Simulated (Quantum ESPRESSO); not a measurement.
# O K ELNES/XANES of RbHO (Cmc2_1) from DFT, part 2 of 3

Aim: the near-edge shape at the O K edge of RbHO (Cmc2_1), and what the core hole does to it.

Quantum ESPRESSO 7.5; X-ray absorption near-edge structure, plane-wave PAW LDA, one-electron final states by a Lanczos continued fraction.

So far. Step 2 (Ground state of the crystal): The mesh shows a gap of 3.41 eV, so the hole is first treated in a charged cell, without the excited electron. Step 3 (Spectrum without a core hole, O atom 3): Main maxima below 24 eV (height): 2.7 eV (1.07), 6.1 eV (1.78), 8.2 eV (1.64), 13.0 eV (0.83), 15.9 eV (0.89) and 21.4 eV (0.86). A K edge sees empty p states on the absorber.

## 6. The atom with a core hole

Level of this step: all-electron atom with a core hole and its PAW potential, LDA, scalar-relativistic (Quantum ESPRESSO).

The final state has one core electron fewer, so a PAW data set is made for an atom with that hole.

O.lda-n-kjpaw-1sch.ld1.in

```
&input
   title='O', zed=8., rel=1, iswitch=3, dft='PZ',
   config='1s1 2s2 2p5'
/
&inputp
   file_pseudopw='O.lda-n-kjpaw-1sch.UPF', author='',
   lpaw=.true.,
   pseudotype=3,
   lloc=-1,
   rcloc=1.1,
   which_augfun='PSQ',
   rmatch_augfun_nc=.true.,
   nlcc=.true.,
   new_core_ps=.true.,
   rcore=0.7,
   tm=.true.,
   zval=7,
   lgipaw_reconstruction=.true., use_paw_as_gipaw=.true.
/
4
2S  1  0  2.00  0.00  1.00  1.30  0.0
2S  1  0  0.00  1.00  1.00  1.30  0.0
2P  2  1  5.00  0.00  0.90  1.35  0.0
2P  2  1  0.00  0.05  0.90  1.35  0.0
```

Run with:

```
$ ld1.x < O.lda-n-kjpaw-1sch.ld1.in > O.lda-n-kjpaw-1sch.ld1.out
```

Output:

```text
     [... banner and references ...]
PAW data will be used for GIPAW calculation
     --------------------------- All-electron run ----------------------------

     O
     scalar relativistic calculation

     atomic number is  8.00
     dft =PZ   lsd =0 sic =0 latt =0  beta=0.20 tr2=1.0E-14
     Exchange-correlation= PZ
                           (   1   1   0   0   0   0   0)
     mesh =1095 r(mesh) =  99.04343 a.u. xmin = -7.00 dx = 0.01250
     1 Ry =  13.60569312 eV, c = 137.03599908

     n l     nl                  e(Ry)          e(Ha)          e(eV)
     1 0     1S 1( 1.00)       -41.9355       -20.9678      -570.5619
     2 0     2S 1( 2.00)        -1.9275        -0.9637       -26.2246
     2 1     2P 1( 5.00)        -0.8665        -0.4332       -11.7888

     final scf error:  4.0E-15 reached in  24 iterations

     Etot =    -110.050736 Ry,     -55.025368 Ha,   -1497.316544 eV

     Ekin =     109.503055 Ry,      54.751527 Ha,    1489.864957 eV
     Encl =    -270.735536 Ry,    -135.367768 Ha,   -3683.544616 eV
     Eh   =      63.959833 Ry,      31.979916 Ha,     870.217855 eV
     Exc  =     -12.778088 Ry,      -6.389044 Ha,    -173.854739 eV

     normalization and overlap integrals

     s(1S/1S) =  1.000000  <r> =   0.1934  <r2> =    0.0503  r(max) =   0.1266
     s(1S/2S) = -0.000240
     s(2S/2S) =  1.000000  <r> =   1.0741  <r2> =    1.4086  r(max) =   0.8151
     s(2P/2P) =  1.000000  <r> =   1.0981  <r2> =    1.6070  r(max) =   0.7104

     ------------------------ End of All-electron run ------------------------

     --------------------- Generating PAW atomic setup --------------------

      Generating local potential from pseudized AE potential:
      Matching radius rcloc =   1.1000

[...]
(   1   1   0   0   0   0   0)
     mesh =1095 r(mesh) =  99.04343 a.u. xmin = -7.00 dx = 0.01250
     1 Ry =  13.60569312 eV, c = 137.03599908

     n l     nl                  e(Ry)          e(Ha)          e(eV)
[...]
final scf error:  4.0E-15 reached in  24 iterations

     Etot =    -110.050736 Ry,     -55.025368 Ha,   -1497.316544 eV

     Ekin =     109.503055 Ry,      54.751527 Ha,    1489.864957 eV
     Encl =    -270.735536 Ry,    -135.367768 Ha,   -3683.544616 eV
     Eh   =      63.959833 Ry,      31.979916 Ha,     870.217855 eV
     Exc  =     -12.778088 Ry,      -6.389044 Ha,    -173.854739 eV

     normalization and overlap integrals

     s(1S/1S) =  1.000000  <r> =   0.1934  <r2> =    0.0503  r(max) =   0.1266
     s(1S/2S) = -0.000240
     s(2S/2S) =  1.000000  <r> =   1.0741  <r2> =    1.4086  r(max) =   0.8151
     s(2P/2P) =  1.000000  <r> =   1.0981  <r2> =    1.6070  r(max) =   0.7104

     ------------------------ End of All-electron run ------------------------

     ---------------------- Testing the pseudopotential ----------------------

     O
     scalar relativistic calculation

     atomic number is  8.00   valence charge is  7.00
     dft = SLA  PZ   NOGX NOGC   lsd =0 sic =0 latt =0  beta=0.20 tr2=1.0E-14
     mesh =1095 r(mesh) =  99.04343 xmin = -7.00 dx = 0.01250

     n l     nl             e AE (Ry)        e PS (Ry)    De AE-PS (Ry)
     1 0     2S   1( 2.00)       -1.92747       -1.92748        0.00000
     2 1     2P   1( 5.00)       -0.86646       -0.86647        0.00001

     eps = 5.7E-18  iter =  4

     Etot =    -110.050736 Ry,     -55.025368 Ha,   -1497.316544 eV
     Etotps =   -50.907907 Ry,     -25.453954 Ha,    -692.637362 eV

     Ekin =      48.297585 Ry,      24.148792 Ha,     657.122117 eV
     Encl =    -128.150435 Ry,     -64.075217 Ha,   -1743.575486 eV
     Ehrt =      41.723026 Ry,      20.861513 Ha,     567.670689 eV
     Ecxc =     -12.778083 Ry,      -6.389042 Ha,    -173.854681 eV
     (Ecc =      -0.066544 Ry,      -0.033272 Ha,      -0.905381 eV)

     ---------------------- End of pseudopotential test ----------------------
```

Wall time 0.62 s (1 MPI rank of Arm Neoverse V2, shared host); peak memory 0.12 GiB.

Removing the core electron and adding it to the valence shell costs the free atom 530.6 eV.

## 7. Supercell with FCH, O atom 3

The holes are 5.8 Å apart. The excited electron is left out and a uniform background balances the charge.

scf.in

```
&control
   calculation='scf', prefix='x', pseudo_dir='../pp', outdir='tmp', tprnfor=.true.
/
&system
   ibrav=0, nat=12, ntyp=4, nbnd=36
   ecutwfc=50, ecutrho=360
   occupations='fixed'
   tot_charge=1
/
&electrons
   conv_thr=1.2e-07, electron_maxstep=120
   mixing_beta=0.5
/
ATOMIC_SPECIES
Rb 1.0 Rb.lda-spn-kjpaw.UPF
O0 1.0 O.lda-n-kjpaw-1sch.UPF
O 1.0 O.lda-n-kjpaw.UPF
H 1.0 H.lda-n-kjpaw.UPF
CELL_PARAMETERS angstrom
  2.05889630 -5.39404481 0.00000000
  4.11779260 0.00000000 4.20268733
  -4.11779260 0.00000000 4.20268733
ATOMIC_POSITIONS crystal
Rb   0.72357984 0.69963499 0.06142491
Rb   0.72357984 0.19963499 0.56142491
Rb   0.27642016 0.31142491 0.94963499
Rb   0.27642016 0.81142491 0.44963499
O0   0.19641820 0.81966538 0.91787447
O    0.19641820 0.31966538 0.41787448
O    0.80358180 0.16787447 0.06966538
O    0.80358180 0.66787447 0.56966538
H    0.06449670 0.93227196 0.96452030
H    0.06449670 0.43227196 0.46452031
H    0.93550330 0.21452030 0.18227196
H    0.93550330 0.71452030 0.68227196
K_POINTS automatic
4 3 3 0 0 0
```

Run with:

```
$ OMP_NUM_THREADS=1 mpirun --oversubscribe --bind-to none -np 4 pw.x -nk 4 -in scf.in > scf.out
```

Output:

```text
     [... banner and references ...]
[banner, memory and clock lines left out]
G-vector sticks info

     bravais-lattice index     =            0
     lattice parameter (alat)  =      10.9106  a.u.
     unit-cell volume          =    1259.8902 (a.u.)^3
     number of atoms/cell      =           12
     number of atomic types    =            4
     number of electrons       =        64.00
     number of Kohn-Sham states=           36
     kinetic-energy cutoff     =      50.0000  Ry
     charge density cutoff     =     360.0000  Ry
     scf convergence threshold =      1.2E-07
     mixing beta               =       0.5000
     number of iterations used =            8  plain     mixing
     Exchange-correlation= SLA  PZ   NOGX NOGC
                           (   1   1   0   0   0   0   0)

     celldm(1)=  10.910575  celldm(2)=   0.000000  celldm(3)=   0.000000
     celldm(4)=   0.000000  celldm(5)=   0.000000  celldm(6)=   0.000000

     crystal axes: (cart. coord. in units of alat)
               a(1) = (   0.356604  -0.934256   0.000000 )
               a(2) = (   0.713207   0.000000   0.727911 )
               a(3) = (  -0.713207   0.000000   0.727911 )

     reciprocal axes: (cart. coord. in units 2 pi/alat)
               b(1) = (  0.000000 -1.070371  0.000000 )
               b(2) = (  0.701059  0.267593  0.686897 )
               b(3) = ( -0.701059 -0.267593  0.686897 )

     PseudoPot. #1 for Rb:     Pseudo is Projector augmented-wave + core cor, Zval =  9.0

     ../pp/O.lda-n-kjpaw-1sch.UPF
     Pseudo is Projector augmented-wave + core cor, Zval =  7.0
     Shape of augmentation charge: PSQ
     Using radial grid of 1095 points,  4 beta functions with:
                l(1) =   0
[...]
Davidson diagonalization with overlap
     ethr =  3.86E-10,  avg # of iterations =  2.8

     total energy              =   -1109.86070287 Ry
     estimated scf accuracy    <       0.00000021 Ry

     iteration # 14     ecut=    50.00 Ry     beta= 0.50
     Davidson diagonalization with overlap
     ethr =  3.29E-10,  avg # of iterations =  4.6

     End of self-consistent calculation

          k = 0.0000 0.0000 0.0000 (  7543 PWs)   bands (ev):

   -21.2676 -21.1501 -21.0957 -20.5549 -18.7093 -12.6749 -12.5418 -12.0110
    -6.4460  -5.9669  -5.8712  -5.4949  -5.4564  -5.3814  -5.2553  -5.1307
    -5.0289  -4.7827  -4.6874  -4.5931  -4.5486  -2.5084  -2.3107   0.0562
     0.2473   0.5525   3.0323   3.5227   3.6577   3.6991   3.9063   4.0292
     6.8749   8.9957   9.5198   9.7075

     [... bands of 18 further k-points ...]

     highest occupied, lowest unoccupied level (ev):     4.0292    6.8749

!    total energy              =   -1109.86070294 Ry
     total all-electron energy =    -24386.334611 Ry
     estimated scf accuracy    <       0.00000004 Ry

     The total energy is the sum of the following terms:
     one-electron contribution =    -100.42566582 Ry
     hartree contribution      =      82.49278785 Ry
     xc contribution           =    -110.81185444 Ry
     ewald contribution        =    -251.27898844 Ry
     one-center paw contrib.   =    -729.83698210 Ry

     convergence has been achieved in  14 iterations

     Forces acting on atoms (cartesian axes, Ry/au):

     atom    1 type  1   force =    -0.00979944   -0.00515148    0.00164309
     atom    2 type  1   force =     0.00853675    0.01071556    0.00092120
     atom    3 type  1   force =     0.00040541   -0.00495620    0.00054983
[...]
atom   11 type  4   force =    -0.00143896   -0.02544116    0.03265132
     atom   12 type  4   force =     0.00152945    0.00315621   -0.00481894

     Total force =     0.113502     Total SCF correction =     0.000237

     XML data file, charge density, pseudopotentials, collected wavefunctions
```

Elapsed: 44 s, on 4 MPI ranks; peak memory 0.27 GiB.

Energy with the hole: -331792.985 eV, cores included.

(Part 2 of 3 ends here.)

[Banner, clock and machine lines of the logs are left out without a mark of their own.]

[Logs are printed without paths, hosts, clocks, repeated set-up lines and the standing remarks that a program may print on its own settings, such as how far it seeks lower states.]

[Hosts, paths, dates, database ids (printed as entryN), source tags and the programs' standing remarks are cut or masked in the printed files.]

[Lists of maxima count a maximum above −3 eV only where it reaches 4 % of the highest in the window and stands out from its surroundings by 2 % of it (1.5 % where it reaches 55 %); shoulders and weaker maxima are passed over, and of the rest the first, up to two pre-edge ones and the few strongest are named.]
